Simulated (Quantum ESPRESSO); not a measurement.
# MgO (Periclase): phonons under pressure, with a fit

How do the zone-centre modes of MgO (Periclase) shift under hydrostatic pressure?

Main program and level: Quantum ESPRESSO 7.5; DFT LDA, scalar-relativistic, plane waves, PseudoDojo norm-conserving pseudopotentials.

The database entry behind the starting cell differs from later determinations by our own check (about 0.1 % long), so it need not match the best structure at ambient conditions.

### 1. The relaxed structure

It takes space group Fm-3m (No. 225, cubic). Conventional cell: a = 4.160 Å, b = 4.160 Å, c = 4.160 Å, α = 90.00°, β = 90.00°, γ = 90.00°. Mg has 6 O at 2.08 Å nearest. Nearest to O lie 6 Mg at 2.08 Å. Farther neighbours and most contacts between anions are not listed.

This is the cell after its relaxation at this level of theory, not the database cell from which that began.

### 2. Runs at several pressures

At each target pressure cell and atoms are relaxed, then the response at Γ is solved (no LO-TO term, no sum rule). Modes are followed by their symmetry labels, the optical ones numbered from below. Cutoff 92 Ry, k mesh 8×8×8. The relaxations use a cutoff a fifth higher.

From the response at 20 GPa:

The log of the run:

```text
[banners, grids, parts of the stress and lines that vanish by symmetry left out]
Program PHONON v.7.5
     Reading xml data from directory:

[...]
Exchange-correlation= PW
                           (   1   4   0   0   0   0   0)
[...]
kinetic-energy cut-off    =      92.0000  Ry
     charge density cut-off    =     368.0000  Ry
     convergence threshold     =      1.0E-18
[...]
Exchange-correlation= PW
                           (   1   4   0   0   0   0   0)
[...]
q = (   0.0000000   0.0000000   0.0000000 )
     49 Sym.Ops. (with q -> -q+G )
     G cutoff =  270.3217  (  13323 G-vectors)     FFT grid: ( 36, 36, 36)
     number of k points=    29
[...]
Mode symmetry, O_h (m-3m)  point group:
[...]
Dielectric constant
[...]
End of electric fields calculation
          Dielectric constant in cartesian axis
          (       3.082966684      -0.000000000      -0.000000000 )
          (      -0.000000000       3.082966684       0.000000000 )
          (      -0.000000000       0.000000000       3.082966684 )
          Effective charges (d Force / dE) in cartesian axis without acoustic sum rule applied (asr)
           atom    1  Mg    Mean Z*:        1.93344
      Ex  (        1.93344       -0.00000       -0.00000 )
      Ey  (       -0.00000        1.93344       -0.00000 )
      Ez  (        0.00000       -0.00000        1.93344 )
           atom    2  O     Mean Z*:       -1.93302
      Ex  (       -1.93302       -0.00000        0.00000 )
      Ey  (       -0.00000       -1.93302       -0.00000 )
      Ez  (        0.00000       -0.00000       -1.93302 )
          Effective charges Sum: Mean:        0.00043
[...]
Effective charges (d Force / dE) in cartesian axis with asr applied:
           atom    1  Mg    Mean Z*:        1.93323
[...]
atom    2  O     Mean Z*:       -1.93323
[...]
Representation #   1 modes #   1   2   3
[...]
End of self-consistent calculation
     Convergence has been achieved
     Representation #   2 modes #   4   5   6
[...]
End of self-consistent calculation
     Convergence has been achieved
[...]
Dielectric constant in cartesian axis
          (       3.082966684      -0.000000000      -0.000000000 )
          (      -0.000000000       3.082966684       0.000000000 )
          (      -0.000000000       0.000000000       3.082966684 )
          Effective charges (d Force / dE) in cartesian axis without acoustic sum rule applied (asr)
           atom    1  Mg    Mean Z*:        1.93344
      Ex  (        1.93344       -0.00000       -0.00000 )
      Ey  (       -0.00000        1.93344       -0.00000 )
      Ez  (        0.00000       -0.00000        1.93344 )
           atom    2  O     Mean Z*:       -1.93302
      Ex  (       -1.93302       -0.00000        0.00000 )
      Ey  (       -0.00000       -1.93302       -0.00000 )
      Ez  (        0.00000       -0.00000       -1.93302 )
          Effective charges Sum: Mean:        0.00043
[...]
Effective charges (d Force / dE) in cartesian axis with asr applied:
           atom    1  Mg    Mean Z*:        1.93323
[...]
atom    2  O     Mean Z*:       -1.93323
[...]
q = (    0.000000000   0.000000000   0.000000000 )
[...]
freq (    1) =       0.075190 [THz] =       2.508065 [cm-1]
     freq (    2) =       0.075190 [THz] =       2.508065 [cm-1]
     freq (    3) =       0.075190 [THz] =       2.508065 [cm-1]
     freq (    4) =      15.059694 [THz] =     502.337305 [cm-1]
     freq (    5) =      15.059694 [THz] =     502.337305 [cm-1]
     freq (    6) =      15.059694 [THz] =     502.337305 [cm-1]
[...]
Mode symmetry, O_h (m-3m)  point group:
     freq (   1-   3) =          2.5  [cm-1]   --> T_1u G_15  G_4- I
     freq (   4-   6) =        502.3  [cm-1]   --> T_1u G_15  G_4- I

   JOB DONE.
```

The run near 16.0 GPa is held back.

```
pressure (GPa)  volume (Å³/atom)  T1u (cm⁻¹)
         -4.01             9.224      385.76
         -0.01             9.001      409.08
          3.99             8.803      430.41
          7.99             8.626      450.15
         11.99             8.465      468.60
         15.99             8.318           ?
         20.00             8.182      502.34
```

### 3. The fit

With u = ln(V/V₀), counted from the first relaxed cell, a cubic through P(u) has the slope −B at u = 0, which gives B = 172 GPa. Polynomials ln ω = ln ω₀ − γ u + c u² + d u³ through the other rows give γ, and the pressure coefficient is dω/dP = γ ω₀ / B. The held-back run has u = -0.0790.

```
mode  ω₀ (cm⁻¹)      γ      c     d  dω/dP (cm⁻¹/GPa)  secant from -4 to 4 GPa  predicted at 16.0 GPa
 T1u      409.1  2.341  -2.32  -3.6              5.56                     5.58                  485.9
```

### 4. The run that was held back

The log of the run:

```text
[banners, grids, parts of the stress and lines that vanish by symmetry left out]
[banner, memory and clock lines left out]
Program PHONON v.7.5

[...]
Exchange-correlation= PW
                           (   1   4   0   0   0   0   0)
[...]
kinetic-energy cut-off    =      92.0000  Ry
     charge density cut-off    =     368.0000  Ry
     convergence threshold     =      1.0E-18
[...]
Exchange-correlation= PW
                           (   1   4   0   0   0   0   0)
[...]
q = (   0.0000000   0.0000000   0.0000000 )
     49 Sym.Ops. (with q -> -q+G )
     G cutoff =  273.3039  (  13371 G-vectors)     FFT grid: ( 36, 36, 36)
     number of k points=    29
[...]
Mode symmetry, O_h (m-3m)  point group:
[...]
Dielectric constant
[...]
End of electric fields calculation
          Dielectric constant in cartesian axis
          (       3.096307428       0.000000000       0.000000000 )
          (       0.000000000       3.096307428      -0.000000000 )
          (       0.000000000      -0.000000000       3.096307428 )
          Effective charges (d Force / dE) in cartesian axis without acoustic sum rule applied (asr)
           atom    1  Mg    Mean Z*:        1.93994
      Ex  (        1.93994        0.00000        0.00000 )
      Ey  (        0.00000        1.93994        0.00000 )
      Ez  (        0.00000        0.00000        1.93994 )
           atom    2  O     Mean Z*:       -1.93952
      Ex  (       -1.93952       -0.00000       -0.00000 )
      Ey  (       -0.00000       -1.93952        0.00000 )
      Ez  (       -0.00000        0.00000       -1.93952 )
[...]
Representation #   1 modes #   1   2   3
[...]
End of self-consistent calculation
     Convergence has been achieved
     Representation #   2 modes #   4   5   6
[...]
End of self-consistent calculation
     Convergence has been achieved
[...]
Dielectric constant in cartesian axis
          (       3.096307428       0.000000000       0.000000000 )
          (       0.000000000       3.096307428      -0.000000000 )
          (       0.000000000      -0.000000000       3.096307428 )
          Effective charges (d Force / dE) in cartesian axis without acoustic sum rule applied (asr)
           atom    1  Mg    Mean Z*:        1.93994
      Ex  (        1.93994        0.00000        0.00000 )
      Ey  (        0.00000        1.93994        0.00000 )
      Ez  (        0.00000        0.00000        1.93994 )
           atom    2  O     Mean Z*:       -1.93952
      Ex  (       -1.93952       -0.00000       -0.00000 )
      Ey  (       -0.00000       -1.93952        0.00000 )
      Ez  (       -0.00000        0.00000       -1.93952 )
          Effective charges Sum: Mean:        0.00042
[...]
Effective charges (d Force / dE) in cartesian axis with asr applied:
           atom    1  Mg    Mean Z*:        1.93973
[...]
atom    2  O     Mean Z*:       -1.93973
[...]
q = (    0.000000000   0.000000000   0.000000000 )
[...]
freq (    1) =       0.097685 [THz] =       3.258418 [cm-1]
     freq (    2) =       0.097685 [THz] =       3.258418 [cm-1]
     freq (    3) =       0.097685 [THz] =       3.258418 [cm-1]
     freq (    4) =      14.568003 [THz] =     485.936276 [cm-1]
     freq (    5) =      14.568003 [THz] =     485.936276 [cm-1]
     freq (    6) =      14.568003 [THz] =     485.936276 [cm-1]
[...]
Mode symmetry, O_h (m-3m)  point group:
     freq (   1-   3) =          3.3  [cm-1]   --> T_1u G_15  G_4- I
     freq (   4-   6) =        485.9  [cm-1]   --> T_1u G_15  G_4- I
```

It gives 485.94 (T1u) cm⁻¹; the miss is 0.01 cm⁻¹.

### 5. Summary of results

```yaml
pressure_coefficient_of_t1u: 5.56 cm⁻¹/GPa
bulk_modulus: 172 GPa
```

What this shows: The T1u mode of MgO (Periclase) shifts by 5.6 cm⁻¹ a GPa at zero pressure. These are harmonic values at zero temperature for the structure held in this symmetry; a run at Γ can't show instabilities elsewhere in the zone, and a change of phase was not looked for.

Wall times in the study that this comes from, which may hold more runs than are used here (LDA, MgO, 2 atoms, k-mesh 8×8×8, cutoff 92 Ry), all on 4 MPI ranks of Arm Neoverse V1, shared host:

| program | run | runs | wall time |
| --- | --- | --- | --- |
| Quantum ESPRESSO's pw.x | SCF | 7 | 3.6 to 4.1 s each |
| Quantum ESPRESSO's ph.x | phonons by linear response | 7 | 56 to 58 s each |

Each time is that of one step. Some steps read the files of earlier runs, which need not all be listed here.

[Host names and launcher messages were left out of these logs when they were recorded.]

[Logs are printed without paths, hosts, clocks, repeated set-up lines and the standing remarks that a program may print on its own settings, such as how far it seeks lower states.]

[Hosts, paths, dates, database ids (printed as entryN), source tags and the programs' standing remarks are cut or masked in the printed files.]
